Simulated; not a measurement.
# Monolayer NiC2S2N2: surface electronic structure

Aim: the bands that angle-resolved photoemission would see on monolayer NiC2S2N2, and the vacuum level.

Main program and level: unnamed code; DFT, PBE, plane-wave PAW, default files, scalar-relativistic.

**1. Set-up**

It takes space group C2/m (No. 12, monoclinic). The conventional cell has a = 10.507 Å, b = 3.619 Å, c = 6.163 Å, α = 90.00°, β = 107.51°, γ = 90.00°. Ni has 2 N at 1.98 Å and 4 S at 2.48 Å nearest. Nearest to S lie 1 C at 1.59 Å and 2 Ni at 2.48 Å. Nearest to N lie 1 C at 1.19 Å and 1 Ni at 1.98 Å. C has 1 N at 1.19 Å and 1 S at 1.59 Å nearest. Farther neighbours and most contacts between anions are not listed.

**2. The crystal that the slab is cut from**

The crystal itself, as given and without relaxation, is the reference for what the surface changes.

input.yaml reads:

```yaml
crystal:
  lattice:
    - [5.2535, -1.809445, 0.0]
    - [5.2535, 1.809445, 0.0]
    - [-1.8540286848, 0.0, 5.8770086257]
  atoms:
    - { symbol: Ni, position: [0.0, 0.0, 0.0], spin: 1.0 }
    - { symbol: S, position: [0.3778, 0.3778, 0.7457] }
    - { symbol: S, position: [0.6222, 0.6222, 0.2543] }
    - { symbol: "N", position: [0.1325, 0.1325, 0.8301] }
    - { symbol: "N", position: [0.8675, 0.8675, 0.1699] }
    - { symbol: C, position: [0.2367, 0.2367, 0.7914] }
    - { symbol: C, position: [0.7633, 0.7633, 0.2086] }
magnetization:
  spin_polarized: true
kpoints:
  mp_grid: { grid: [8, 8, 4] }
scf:
  occupations: { method: fermi_dirac, width: 0.02 }
  n_extra_bands: 4
hamiltonian:
  xc: pbe
  pseudopotentials: { kind: paw }
output:
  forces: true
  stress: true
```

Command:

```sh
> dft run input.yaml --threads 4 --pin off --max-ram 12288MiB --backend cpu --events-out ev --progress --plain --runs-dir out
```

Numbers of over 12 decimals in the logs are rounded to 6 here.

The log of the run:

```text
Warning: the band count 28 (scf.n_extra_bands) hosts the net moment |M| = 1.0000 μB (N_el = 48) but caps the reachable moment at 2·n_bands − N_el = 8.0000 μB, below the 32 bands that the automatic rule leaves for it — a moment growing past the seed, or the majority channel's smearing tail, pins there with fewer empty majority states than that count leaves; raise or omit scf.n_extra_bands unless the cap is intended
scf.n_extra_bands = 4 over 24 filled bands (N_el = 48.0): the run solves 28 bands
Engine: dft, x86_64-unknown-linux-gnu
Pseudopotentials: kind: paw
Pseudopotential: Ni, paw, valence charge 18, recommended cutoff 420 eV (normal), Ni.paw
Pseudopotential: S, paw, valence charge 6, recommended cutoff 420 eV (normal), S.paw
Pseudopotential: N, paw, valence charge 5, recommended cutoff 420 eV (normal), N.paw
Pseudopotential: C, paw, valence charge 4, recommended cutoff 420 eV (normal), C.paw
Functional definition: PBE
  parameter kappa = 0.804
  parameter beta = 0.066725
  exchange = pbe_x(kappa = kappa, mu = beta*pi^2/3)
  correlation = pbe_c(beta = beta)
Crystal: 7 atoms, lattice volume = 111.733 Å³
Basis set: ecut = 420 eV, 2179 PW (Γ), exchange–correlation on 80×80×90 points (8 copies of the dense FFT grid, shifted against one another)
Bands: 28, of which v1, the nominal top of the filled ones, is band 24 counted from 1 (23 counted from 0)
Symmetry: 4 space group operations
Space group: C2/m (ITA 12), of the structure as read, at distance tolerance 4.8e-5 Å
Magnetic group: BNS 12.58 (UNI 65), of the structure as read, at distance tolerance 4.8e-5 Å
k-points: 78 of 256
Non-local potential: Ni, projectors of the file, l = 0: 3, l = 1: 2, l = 2: 3, l = 3: 1
Non-local potential: S, projectors of the file, l = 0: 2, l = 1: 2, l = 2: 2
Non-local potential: N, projectors of the file, l = 0: 2, l = 1: 2, l = 2: 1
Non-local potential: C, projectors of the file, l = 0: 2, l = 1: 2, l = 2: 1
PAW form: soft (Blöchl's): semilocal exchange-correlation on the pseudo side does not see the compensation charge
PAW one-centre angular grid: Ni, 590 points (default); XC on 64 Gauss nodes
PAW one-centre angular grid: S, 110 points (default); XC on 64 Gauss nodes
PAW one-centre angular grid: N, 110 points (default); XC on 64 Gauss nodes
PAW one-centre angular grid: C, 110 points (default); XC on 64 Gauss nodes
Initial density: superposition of atomic densities (chi_scale 0.1, normalization cell, long waves kept (reshape's long-wave potential 0.20 eV rms))
Starting moments: Σ|m| = 1 μB on 1 of 7 sites
Initial wavefunctions: pseudopotential atomic-orbital guess
Functional: x = pbe(κ = 0.804, μ = 0.219515), c = pbe(β = 0.066725)
SCF iter   1: F=—  HF=-8912.952081 eV  |F-HF|=—  |Δ(HF+E_count)|=         —  Δρ=1.17e-1 (↑6.37e-2 ↓1.17e-1)  dr2=3.34e1  dr2_m=9.39e-1  M=0.438 μB ∫|m|=0.443 μB  β_m=0.30  ethr=3.10e-3  ⟨swp⟩=6.5  Hψ=20976  notcnv=0
Mixer restart at iter 1: flushing history
preconditioner: auto → Kerker (q_TF=auto, 2.370 Å⁻¹)  [metal: Δε(μ)=0.004 eV  Ē_g=9.537 eV  σ=0.020 eV  W_gap=0.05  n_scr=24 (ndim 8)  ℏωp=22.2 eV  f_vac=0.062  D(μ)=6.31/eV (n_scr^D=60)]
spin=Collinear: Kerker preconditioning applied to the charge; magnetization (m = ρ↑ − ρ↓) channel mixes plain (no charge-response kernel on spin).
SCF iter   2: F=—  HF=-8913.353215 eV  |F-HF|=—  |Δ(HF+E_count)|=   4.01e-1  Δρ=4.61e-2 (↑4.12e-2 ↓4.61e-2)  dr2=4.27e0  dr2_m=1.00e0  M=1.976 μB ∫|m|=1.986 μB  β_m=0.31  ethr=3.10e-3  ⟨swp⟩=3.2  Hψ=11963  notcnv=0
SCF iter   3: F=—  HF=-8912.642961 eV  |F-HF|=—  |Δ(HF+E_count)|=   7.10e-1  Δρ=3.25e-2 (↑3.25e-2 ↓2.80e-2)  dr2=3.17e0  dr2_m=4.14e-1  M=1.978 μB ∫|m|=2.002 μB  β_m=0.34  ethr=3.10e-3  ⟨swp⟩=3.0  Hψ=9475  notcnv=0  defer=3
SCF iter   4: F=—  HF=-8912.197478 eV  |F-HF|=—  |Δ(HF+E_count)|=   4.45e-1  Δρ=1.91e-2 (↑1.16e-2 ↓1.91e-2)  dr2=8.95e-1  dr2_m=9.71e-2  M=2.000 μB ∫|m|=2.088 μB  β_m=0.52  ethr=3.10e-3  ⟨swp⟩=3.4  Hψ=8000  notcnv=0  defer=5
SCF iter   5: F=—  HF=-8911.870828 eV  |F-HF|=—  |Δ(HF+E_count)|=   3.27e-1  Δρ=6.31e-3 (↑3.77e-3 ↓6.31e-3)  dr2=1.80e-1  dr2_m=3.41e-3  M=2.000 μB ∫|m|=2.149 μB  β_m=0.76  ethr=1.86e-3  ⟨swp⟩=2.9  Hψ=9414  notcnv=0  defer=17
SCF iter   6: F=—  HF=-8911.899347 eV  |F-HF|=—  |Δ(HF+E_count)|=         —  Δρ=4.72e-3 (↑2.02e-3 ↓4.72e-3)  dr2=2.66e-2  dr2_m=9.49e-3  M=2.000 μB ∫|m|=2.165 μB  β_m=0.76  ethr=3.74e-4  ⟨swp⟩=2.4  Hψ=7152  notcnv=0  defer=17
Mixer restart at iter 6: flushing history
SCF iter   7: F=—  HF=-8911.909545 eV  |F-HF|=—  |Δ(HF+E_count)|=   1.02e-2  Δρ=3.73e-3 (↑3.73e-3 ↓3.32e-3)  dr2=3.81e-2  dr2_m=1.02e-4  M=2.000 μB ∫|m|=2.161 μB  β_m=0.67  ethr=5.54e-5  ⟨swp⟩=2.9  Hψ=9075  notcnv=0  defer=17
SCF iter   8: F=—  HF=-8911.905962 eV  |F-HF|=—  |Δ(HF+E_count)|=   3.58e-3  Δρ=2.50e-3 (↑9.23e-4 ↓2.50e-3)  dr2=1.23e-2  dr2_m=8.55e-4  M=2.000 μB ∫|m|=2.163 μB  β_m=0.63  ethr=5.54e-5  ⟨swp⟩=2.6  Hψ=9990  notcnv=0  defer=30
SCF iter   9: F=—  HF=-8911.905813 eV  |F-HF|=—  |Δ(HF+E_count)|=   1.49e-4  Δρ=6.14e-4 (↑4.29e-4 ↓6.14e-4)  dr2=3.09e-3  dr2_m=7.86e-5  M=2.000 μB ∫|m|=2.161 μB  β_m=0.81  ethr=2.56e-5  ⟨swp⟩=2.0  Hψ=5930  notcnv=0  defer=30
SCF iter  10: F=—  HF=-8911.906726 eV  |F-HF|=—  |Δ(HF+E_count)|=   9.12e-4  Δρ=6.25e-4 (↑2.79e-4 ↓6.25e-4)  dr2=1.11e-3  dr2_m=5.10e-5  M=2.000 μB ∫|m|=2.160 μB  β_m=0.82  ethr=6.43e-6  ⟨swp⟩=2.0  Hψ=6937  notcnv=0  defer=30
SCF iter  11: F=—  HF=-8911.906946 eV  |F-HF|=—  |Δ(HF+E_count)|=   2.20e-4  Δρ=3.55e-4 (↑1.54e-4 ↓3.55e-4)  dr2=2.49e-4  dr2_m=1.42e-5  M=2.000 μB ∫|m|=2.159 μB  β_m=0.83  ethr=2.31e-6  ⟨swp⟩=2.0  Hψ=7590  notcnv=0  defer=30
SCF iter  12: F=—  HF=-8911.906940 eV  |F-HF|=—  |Δ(HF+E_count)|=   5.43e-6  Δρ=3.47e-5 (↑3.47e-5 ↓3.46e-5)  dr2=1.61e-5  dr2_m=1.67e-8  M=2.000 μB ∫|m|=2.159 μB  β_m=0.92  ethr=5.19e-7  ⟨swp⟩=2.1  Hψ=5952  notcnv=0  defer=30
SCF iter  13: F=—  HF=-8911.906967 eV  |F-HF|=—  |Δ(HF+E_count)|=   2.63e-5  Δρ=3.69e-5 (↑1.98e-5 ↓3.69e-5)  dr2=4.59e-6  dr2_m=1.27e-7  M=2.000 μB ∫|m|=2.159 μB  β_m=0.96  ethr=3.36e-8  ⟨swp⟩=2.0  Hψ=6498  notcnv=0  defer=30
SCF iter  14: F=—  HF=-8911.906968 eV  |F-HF|=—  |Δ(HF+E_count)|=   1.29e-6  Δρ=1.66e-5 (↑4.15e-6 ↓1.66e-5)  dr2=4.36e-7  dr2_m=6.26e-8  M=2.000 μB ∫|m|=2.159 μB  β_m=0.98  ethr=9.55e-9  ⟨swp⟩=2.0  Hψ=6669  notcnv=0  defer=30
SCF iter  15: F=—  HF=-8911.906968 eV  |F-HF|=—  |Δ(HF+E_count)|=   1.77e-7  Δρ=1.07e-5 (↑3.77e-6 ↓1.07e-5)  dr2=1.99e-7  dr2_m=1.40e-8  M=2.000 μB ∫|m|=2.159 μB  β_m=0.99  ethr=9.09e-10  ⟨swp⟩=2.5  Hψ=7461  notcnv=0  defer=30
SCF iter  16: F=—  HF=-8911.906968 eV  |F-HF|=—  |Δ(HF+E_count)|=   2.46e-8  Δρ=7.03e-7 (↑6.06e-7 ↓7.03e-7)  dr2=3.17e-9  dr2_m=4.65e-11  M=2.000 μB ∫|m|=2.159 μB  β_m=0.99  ethr=4.14e-10  ⟨swp⟩=2.1  Hψ=5781  notcnv=0  defer=30
SCF iter  17: F=-8911.906968 eV  HF=-8911.906968 eV  |F-HF|=7.13e-10  |Δ(HF+E_count)|=   4.85e-9  Δρ=6.36e-7 (↑4.33e-7 ↓6.36e-7)  dr2=1.33e-9  dr2_m=1.40e-11  M=2.000 μB ∫|m|=2.159 μB  ethr=6.60e-12  ⟨swp⟩=1.9  Hψ=12029  notcnv=0
SCF 1 converged in 17 iterations: F = -8911.906968 eV  dr2 = 1.33e-9
  greatest PAW one-centre occupation: 1.002 electrons in one spin orbital (limit 2), on the Ni atom at site 0 (counted from 0), in its partial waves of l = 1
SCF converged after 17 iterations
Magnetization: 2.0000 μB (25.0000 up, 23.0000 down)
Absolute magnetization: 2.1593 μB (∫|ρ↑−ρ↓|, with the PAW one-centre terms)
Spin contamination: 0.0088 ħ² per cell (⟨S²⟩ above its minimum at these occupations)
Per-site moments (μB) at R_I (Å): [(1.314791, 0.815819), (0.062787, 0.655922), (0.062787, 0.655922), (0.062951, 0.490275), (0.062951, 0.490275), (-0.00533052, 0.490275), (-0.00533052, 0.490275)]
Free energy (F): -8911.906968 eV
Harris-Foulkes:  -8911.906968 eV  (|F-HF|=7.13e-10)
Internal energy: -8911.906968 eV  (E = F + TS)
E sigma→0 (E₀):  -8911.906968 eV
Entropy (-TS):   -0.000000 eV (-0.000 meV/atom)
Fermi energy:    4.623256 eV
--- Per-component energies (eV) ---
  E_band       = -632.947117
  E_kinetic    = 926.024941
  E_local      = -7409.929932  (includes V_loc(G=0)·N_el)
  E_nonlocal   = 847.084656
  E_hartree    = 3069.453321
  E_xc         = -487.610110
  E_vxc        = -545.249120  (∫ρ·V_xc dr)
  E_paw        = -3285.854307  (= ΣΔE_a)
  E_vpaw       = -589.782237  (= ΣTr[D̂ρ^β])
  E_aug_tail   = 0.000735  (compensation charges beyond the density's cutoff)
  E_ewald      = -2571.076272
  E_smearing   = -0.000000  (= −TS)
  E_closure    = 0.000000  (closes the sum)
  Σ components = -8911.906968   (vs F -8911.906968, Δ=0.00e0)
--- Forces (eV/Å), atoms counted from 1 ---
  atom   1  Ni     0.00000000     0.00000000     0.00000000
  atom   2  S      2.09546238     0.00000000    -0.42144768
  atom   3  S     -2.09546238     0.00000000     0.42144768
  atom   4  N      0.85530676     0.00000000    -0.16705772
  atom   5  N     -0.85530676     0.00000000     0.16705772
  atom   6  C     -3.24802367     0.00000000     0.59760850
  atom   7  C      3.24802367     0.00000000    -0.59760850
  max |Σ_I F_I| component: 4.44e-16 eV/Å
--- Stress (GPa, compression-positive) ---
        4.266841       0.000000       0.003224
        0.000000       1.797807       0.000000
        0.003223       0.000000       1.647024
  P = ⅓ Tr σ = 2.5706 GPa (25.706 kbar)
```

Wall time 9 s (4 threads of AMD EPYC 9R14 (Zen 4), shared host); peak memory 0.75 GiB.

Numbers from this step:

```yaml
free_energy: -8911.9070 eV
fermi_energy: 4.623 eV
gap_by_band_count: 0.4969 eV
magnetization: 2.000 μB
absolute_magnetization: 2.159 μB
site_moments: 1.315, 0.06279, 0.06279, 0.06295, 0.06295, -0.005331, -0.005331 μB
symmetry_operations: 4
pressure: 2.571 GPa
```

This run is spin-polarised, with a net moment of 2.00 μB a cell.

**3. Relaxing the atoms**

System of this step: NiC2S2N2. The cell holds 7 atoms: 2 S, 2 C, 2 N and 1 Ni. Its edges and angles: a = 5.556 Å, b = 5.556 Å, c = 17.989 Å, α = 90.0°, β = 90.0°, γ = 38.0°. It derives from NiC2S2N2. How the cell was made: sheets cut from a layered crystal; 1 sheet. Regions: L1, 3 atoms (1 N, 1 C and 1 S); L2, 1 atom (1 Ni); L3, 3 atoms (1 S, 1 C and 1 N). Vacuum lies along c.

Levels and vacuum steps follow bond lengths, so the atoms are relaxed first. A dispersion term is on.

input.yaml reads:

```yaml
crystal:
  lattice:
    - [5.556379528, 0.0, 0.0]
    - [4.377881482, 3.421623473, 0.0]
    - [0.0, 0.0, 17.989046587]
  atoms:
    - { symbol: S, position: [0.400870584, 0.400870583, 0.583079628] }
    - { symbol: C, position: [0.550034647, 0.550034647, 0.56814947] }
    - { symbol: "N", position: [0.661063514, 0.661063514, 0.555506208] }
    - { symbol: Ni, position: [0.823543477, 0.823543477, 0.5], spin: 1.0 }
    - { symbol: "N", position: [0.986023441, 0.98602344, 0.444493792] }
    - { symbol: C, position: [0.097052308, 0.097052308, 0.43185053] }
    - { symbol: S, position: [0.246216371, 0.246216371, 0.416920372] }
magnetization:
  spin_polarized: true
kpoints:
  mp_grid: { grid: [6, 6, 1] }
scf:
  occupations: { method: fermi_dirac, width: 0.02 }
  n_extra_bands: 8
hamiltonian:
  xc: pbe
  pseudopotentials: { kind: paw }
  dispersion: d3bj
output:
  forces: true
  write_potential: true
  volumetric_format: []
relax:
  f_tol: 0.03
  max_steps: 45
```

The log of the run:

```text
[...]
Crystal: 7 atoms, lattice volume = 342.005 Å³
Basis set: ecut = 420 eV, 6687 PW (Γ), exchange–correlation on 80×80×250 points (8 copies of the dense FFT grid, shifted against one another)
Bands: 32, of which v1, the nominal top of the filled ones, is band 24 counted from 1 (23 counted from 0)
Symmetry: 4 space group operations
[...]
k-points: 13 of 36
[...]
Starting moments: Σ|m| = 1 μB on 1 of 7 sites
[...]
SCF iter   1: F=—  HF=-8915.525255 eV  |F-HF|=—  |Δ(HF+E_count)|=         —  Δρ=3.56e-2 (↑3.32e-2 ↓3.56e-2)  dr2=1.31e1  dr2_m=9.81e-1  M=1.968 μB ∫|m|=1.989 μB  β_m=0.30  ethr=3.10e-3  ⟨swp⟩=9.1  Hψ=4438  notcnv=0
[...]
spin=Collinear: LDOS preconditioning applied to the charge; magnetization (m = ρ↑ − ρ↓) channel mixes plain (no charge-response kernel on spin).
SCF iter   2: F=—  HF=-8913.496451 eV  |F-HF|=—  |Δ(HF+E_count)|=    2.03e0  Δρ=2.52e-2 (↑1.78e-2 ↓2.52e-2)  dr2=3.76e0  dr2_m=5.55e-1  M=2.000 μB ∫|m|=2.033 μB  β_m=0.47  ethr=3.10e-3  ⟨swp⟩=3.0  Hψ=1826  notcnv=0  defer=62
[...]
spin=Collinear: Resta preconditioning applied to the charge; magnetization (m = ρ↑ − ρ↓) channel mixes plain (no charge-response kernel on spin).
SCF iter   3: F=—  HF=-8912.918866 eV  |F-HF|=—  |Δ(HF+E_count)|=   5.78e-1  Δρ=1.27e-2 (↑1.21e-2 ↓1.27e-2)  dr2=1.44e0  dr2_m=1.99e-2  M=2.000 μB ∫|m|=2.075 μB  β_m=0.40  ethr=3.10e-3  ⟨swp⟩=3.2  Hψ=1642  notcnv=0  defer=62
[...]
SCF iter  10: F=-8912.921888 eV  HF=-8912.921890 eV  |F-HF|=1.64e-6  |Δ(HF+E_count)|=   1.57e-6  Δρ=1.29e-5 (↑1.21e-5 ↓1.29e-5)  dr2=2.06e-6  dr2_m=7.62e-8  M=2.000 μB ∫|m|=2.175 μB  ethr=9.31e-9  ⟨swp⟩=8.0  Hψ=6203  notcnv=0
SCF 1 converged in 10 iterations: F = -8912.921888 eV  dr2 = 2.06e-6
[...]
relax step   1: F+E_penalty+E_count = -8912.92188840 eV  Δ(F+E_penalty+E_count) = +0.000e0 eV  max|allowed force component| = 3.046e0 eV/Å  Δτ_max = 0.0000 Å  (10 SCF iters, dr2 threshold 2.25e-5 eV, accepted)
[...]
Starting moments: Σ|m| = 1 μB on 1 of 7 sites; this step starts from the density that it was given
[...]
iter 1 solved again at ethr=8.02e-5 eV; its pass at ethr=3.10e-3 eV (dr2=3.85e-2 eV) is discarded
[...]
SCF iter   6: F=-8913.025734 eV  HF=-8913.025757 eV  |F-HF|=2.32e-5  |Δ(HF+E_count)|=   3.82e-6  Δρ=8.18e-5 (↑2.02e-5 ↓8.18e-5)  dr2=2.78e-5  dr2_m=4.20e-6  M=2.000 μB ∫|m|=2.170 μB  ethr=1.16e-7  ⟨swp⟩=9.1  Hψ=6150  notcnv=0
SCF 2 converged in 6 iterations: F = -8913.025734 eV  dr2 = 2.78e-5
relax step   2: F+E_penalty+E_count = -8913.02573398 eV  Δ(F+E_penalty+E_count) = -1.038e-1 eV  max|allowed force component| = 1.341e0 eV/Å  Δτ_max = 0.0315 Å  (6 SCF iters, dr2 threshold 1.00e-4 eV, accepted)
SCF iter   1: F=—  HF=-8913.072896 eV  |F-HF|=—  |Δ(HF+E_count)|=         —  Δρ=1.90e-3 (↑1.78e-3 ↓1.90e-3)  dr2=4.19e-2  dr2_m=5.14e-4  M=2.000 μB ∫|m|=2.171 μB  β_m=0.30  ethr=4.56e-4  ⟨swp⟩=4.1  Hψ=2245  notcnv=0  defer=66
[...]
SCF iter   7: F=-8913.073974 eV  HF=-8913.073981 eV  |F-HF|=7.00e-6  |Δ(HF+E_count)|=   1.38e-5  Δρ=4.10e-5 (↑8.96e-6 ↓4.10e-5)  dr2=7.71e-6  dr2_m=1.12e-6  M=2.000 μB ∫|m|=2.167 μB  ethr=1.18e-8  ⟨swp⟩=7.7  Hψ=6290  notcnv=0
SCF 3 converged in 7 iterations: F = -8913.073974 eV  dr2 = 7.71e-6
relax step   3: F+E_penalty+E_count = -8913.07397441 eV  Δ(F+E_penalty+E_count) = -4.824e-2 eV  max|allowed force component| = 1.752e-1 eV/Å  Δτ_max = 0.0200 Å  (7 SCF iters, dr2 threshold 1.00e-4 eV, accepted)
[...]
relax step   4: F+E_penalty+E_count = -8913.07464665 eV  Δ(F+E_penalty+E_count) = -6.722e-4 eV  max|allowed force component| = 4.820e-2 eV/Å  Δτ_max = 0.0042 Å  (7 SCF iters, dr2 threshold 1.92e-6 eV, accepted)
SCF iter   1: F=—  HF=-8913.075337 eV  |F-HF|=—  |Δ(HF+E_count)|=         —  Δρ=2.92e-4 (↑2.92e-4 ↓2.68e-4)  dr2=5.52e-4  dr2_m=2.07e-5  M=2.000 μB ∫|m|=2.168 μB  β_m=0.65  ethr=3.35e-5  ⟨swp⟩=3.2  Hψ=2066  notcnv=0  defer=64
[...]
SCF iter   7: F=-8913.075199 eV  HF=-8913.075199 eV  |F-HF|=2.56e-8  |Δ(HF+E_count)|=   2.14e-8  Δρ=2.69e-6 (↑4.91e-7 ↓2.69e-6)  dr2=2.92e-8  dr2_m=5.00e-9  M=2.000 μB ∫|m|=2.168 μB  ethr=2.28e-11  ⟨swp⟩=6.0  Hψ=5076  notcnv=0
SCF 5 converged in 7 iterations: F = -8913.075199 eV  dr2 = 2.92e-8
relax step   5: F+E_penalty+E_count = -8913.07519925 eV  Δ(F+E_penalty+E_count) = -5.526e-4 eV  max|allowed force component| = 7.157e-3 eV/Å  Δτ_max = 0.0080 Å  (7 SCF iters, accepted)
NSCF: frozen V_eff on 13 k-points
the band table was solved once a step of the walk had ended and its energy, with any forces and stress, was formed, with the checks that follow a solve (5167 applications of the Hamiltonian). They found nothing against the state; the energy, forces and stress were not computed again (output.eigenvalues in the input reference)
WARN: The output density's exchange-correlation potential varies sharply where the density is thin. Do not read a vacuum level from v_tot or v_xc, or from such a field of the output density. On a cell that repeats whose density bears no net charge and no dipole along the vacuum's axis use v_es (v_loc + v_h of the components); under efield.dipole_correction with no amplitude use v_es + v_field, which holds any externa [...]
SCF converged after 7 iterations
Magnetization: 2.0000 μB (25.0000 up, 23.0000 down)
Absolute magnetization: 2.1688 μB (∫|ρ↑−ρ↓|, with the PAW one-centre terms)
[...]
Per-site moments (μB) at R_I (Å): [(0.073939, 0.681219), (-0.00486796, 0.484404), (0.054789, 0.484404), (1.308306, 0.801641), (0.054789, 0.484404), (-0.00486796, 0.484404), (0.073939, 0.681219)]
Free energy (F): -8913.075199 eV
[...]
Internal energy: -8913.075199 eV  (E = F + TS)
E sigma→0 (E₀):  -8913.075199 eV
Fermi energy:    -1.988682 eV
[...]
--- Forces (eV/Å), atoms counted from 1 ---
  atom   1  S     -0.00043139    -0.00014858     0.00131565
  atom   2  C     -0.00715704    -0.00246508     0.00684369
  atom   3  N      0.00465112     0.00160197    -0.00473644
  atom   4  Ni     0.00000000     0.00000000     0.00000000
  atom   5  N     -0.00465112    -0.00160197     0.00473644
  atom   6  C      0.00715704     0.00246508    -0.00684369
  atom   7  S      0.00043139     0.00014858    -0.00131565
  max |Σ_I F_I| component: 1.95e-18 eV/Å
--- Band table (eV; the first three rows and the last of 26) ---
  k-point 0 ↑: bands = [... 20 lower, -4.2596, -4.2515, -4.2320, -2.3622, -2.3325, 1.1757, 1.4921, 1.9854, ... 4 higher]
  k-point 1 ↑: bands = [... 20 lower, -4.2635, -4.0617, -3.7369, -2.7510, -2.3424, 1.2785, 1.6785, 2.1824, ... 4 higher]
  k-point 2 ↑: bands = [... 20 lower, -4.2800, -4.1435, -3.7063, -2.9448, -2.4954, 1.3097, 1.4983, 1.7943, ... 4 higher]
  k-point 12 ↓: bands = [... 20 lower, -3.4024, -3.1843, -2.8898, -1.3140, -1.2578, 1.6726, 1.8694, 2.0851, ... 4 higher]
--- Relaxed structure (5 steps of the walk, 5 accepted, 0 SCFs on fresh bases) ---
  F+E_penalty+E_count = -8913.07519925 eV   max|allowed force component| = 7.157e-3 eV/Å
  atoms:
    - { symbol: S, position: [0.400388, 0.400388, 0.584778] }
    - { symbol: C, position: [0.555132, 0.555132, 0.568696] }
    - { symbol: N, position: [0.664444, 0.664444, 0.555094] }
    - { symbol: Ni, position: [0.823543, 0.823543, 0.500000] }
    - { symbol: N, position: [0.982643, 0.982643, 0.444906] }
    - { symbol: C, position: [0.091954, 0.091954, 0.431304] }
    - { symbol: S, position: [0.246699, 0.246699, 0.415222] }
```

It took 17 s on 4 threads; peak memory 0.96 GiB.

The steps of the relaxation:

```
step  energy less that of the first step (eV)  largest force component (eV/Å)
   1                                   0.0000                          3.0460
   2                                  -0.1038                          1.3407
   3                                  -0.1521                          0.1752
   4                                  -0.1528                          0.0482
   5                                  -0.1533                          0.0072
```

Forces are held to the 4 operations that the run works with; a distortion that breaks them can't arise in this run.

The atoms that moved most (Å):

```
atom      dx      dy      dz  length
  C6  -0.051  -0.017  -0.010   0.054
  C2   0.051   0.017   0.010   0.054
  N3   0.034   0.012  -0.007   0.036
  N5  -0.034  -0.012   0.007   0.036
  S7   0.005   0.002  -0.031   0.031
  S1  -0.005  -0.002   0.031   0.031
```

Numbers from this step:

* free energy: -8913.0752 eV
* Fermi energy: -1.989 eV
* gap by band count: 0.7020 eV
* absolute magnetization: 2.169 μB
* site moments: 0.07394, -0.004868, 0.05479, 1.308, 0.05479, -0.004868, 0.07394 μB

The relaxation ends 22 meV an atom lower, with a largest force component of 0.0072 eV/Å.

[end of part 1 of 4]

[Logs are printed without paths, hosts, clocks, repeated set-up lines and the standing remarks that a program may print on its own settings, such as how far it seeks lower states.]

[Hosts, paths, dates, database ids (printed as entryN), source tags and the programs' standing remarks are cut or masked in the printed files.]

[Maps of the electrostatic potential energy from the program leave out the sawtooth potential of an applied field or a dipole correction, so their vacuum need not be flat; work functions include it.]
